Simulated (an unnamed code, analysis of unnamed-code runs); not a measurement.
## Cr2TeO6 (hole on O): energy with the carrier kept on the first site against fraction of the hop, fitted and tested on a withheld row

System: Cr2TeO6 (hole on O), 16 Cr, 8 Te and 48 O in the cell. Cell as run: a = 11.139, b = 11.139, c = 9.120 Å, angles 65.8, 65.8, 48.3°, 72 atoms. From the study “Moving an added hole between O sites in Cr2TeO6 (P4_2/mnm)”.

Method: energies of the points on the straight line between the two relaxed structures, PBEsol+U (Cr d 4.0 eV, O p 7.0 eV); PAW set soft_1 (analysis of the unnamed code runs 0.2.0). Settings shared by all rows: cutoff 420 eV, 1×1×1 k-mesh, smearing width 0.01 eV. The cell carries charge +1 in a uniform background. The top lies between computed points: the barrier is read where straight lines through the two branches cross, near a fraction of 0.47. A straight line need not be the lowest path, so the true barrier at this U can be lower, or higher if the ends can still break their symmetry. The magnetic order was assumed and need not be the ground state. The total moment is locked, so a carrier of the other spin direction was not tried.

Atoms on the straight line between the two relaxed structures; the second site's minimum lies at -0.077 eV.

The table, with one value held back:

| fraction of the hop | energy with the carrier kept on the first site (eV) |
| --- | --- |
| 0 | 0.0000 |
| 0.125 | 0.0293 |
| 0.25 | 0.1153 |
| 0.375 | 0.2555 |
| 0.5 | ? |
| 0.625 | 0.6902 |

**Question.** Choose a law, fit it, and give the withheld energy with the carrier kept on the first site (fraction of the hop = 0.5).

**Law.** A carrier kept on its first site sees a nearly harmonic surface as the atoms move towards the structure of the second site, so its energy rises as λ x² from the minimum, with a cubic term for anharmonicity. In symbols, E = c2 x² + c3 x³, with energy with the carrier kept on the first site in eV.

**Fit.** Least squares on 4 rows gives c2 = 1.89369 and c3 = -0.202899.

| fraction of the hop | computed | fit | computed − fit |
| --- | --- | --- | --- |
| 0.125 | 0.0293 | 0.02919 | 0.00011 |
| 0.25 | 0.1153 | 0.11519 | 0.00011 |
| 0.375 | 0.2555 | 0.25560 | -0.00010 |
| 0.625 | 0.6902 | 0.69019 | 0.00001 |

Carried on to x = 1 the fit gives c2 + c3 = 1.69 eV, an estimate of the reorganisation energy beyond the rows computed; at x = 1/2 it gives 0.448 eV.

**Prediction.** At fraction of the hop = 0.5 the law predicts 0.44806 eV. The computed value is 0.4480 eV, within one unit of its last digit of the prediction. The row lies between fitted rows, so this is an interpolation. The miss is of the size of the rounding of the printed values.

Wall times in the study that this comes from, which may hold more runs than are used here (unnamed code, PBEsol+U, spin-polarised, Cr2TeO6, cutoff 420 eV), all on 4 threads of Arm Neoverse V1, shared host:

| run | atoms | charge | k-mesh | runs | wall time |
| --- | --- | --- | --- | --- | --- |
| cell relaxation | 18 | 0 | 6×6×3 | 1 | 4.1 min |
| relaxation of atoms | 72 | 0 | 1×1×1 | 1 | 93 s |
| relaxation of atoms | 72 | +1 | 1×1×1 | 2 | 2.3 min each |
| SCF, from a saved state | 72 | +1 | 1×1×1 | 10 | 33 to 35 s each |
| SCF | 72 | +1 | 1×1×1 | 1 | 73 s |

Each time is that of one step. Some steps read the files of earlier runs, which need not all be listed here.

[Hosts, paths, dates, database ids (printed as entryN), source tags and the programs' standing remarks are cut or masked in the printed files.]
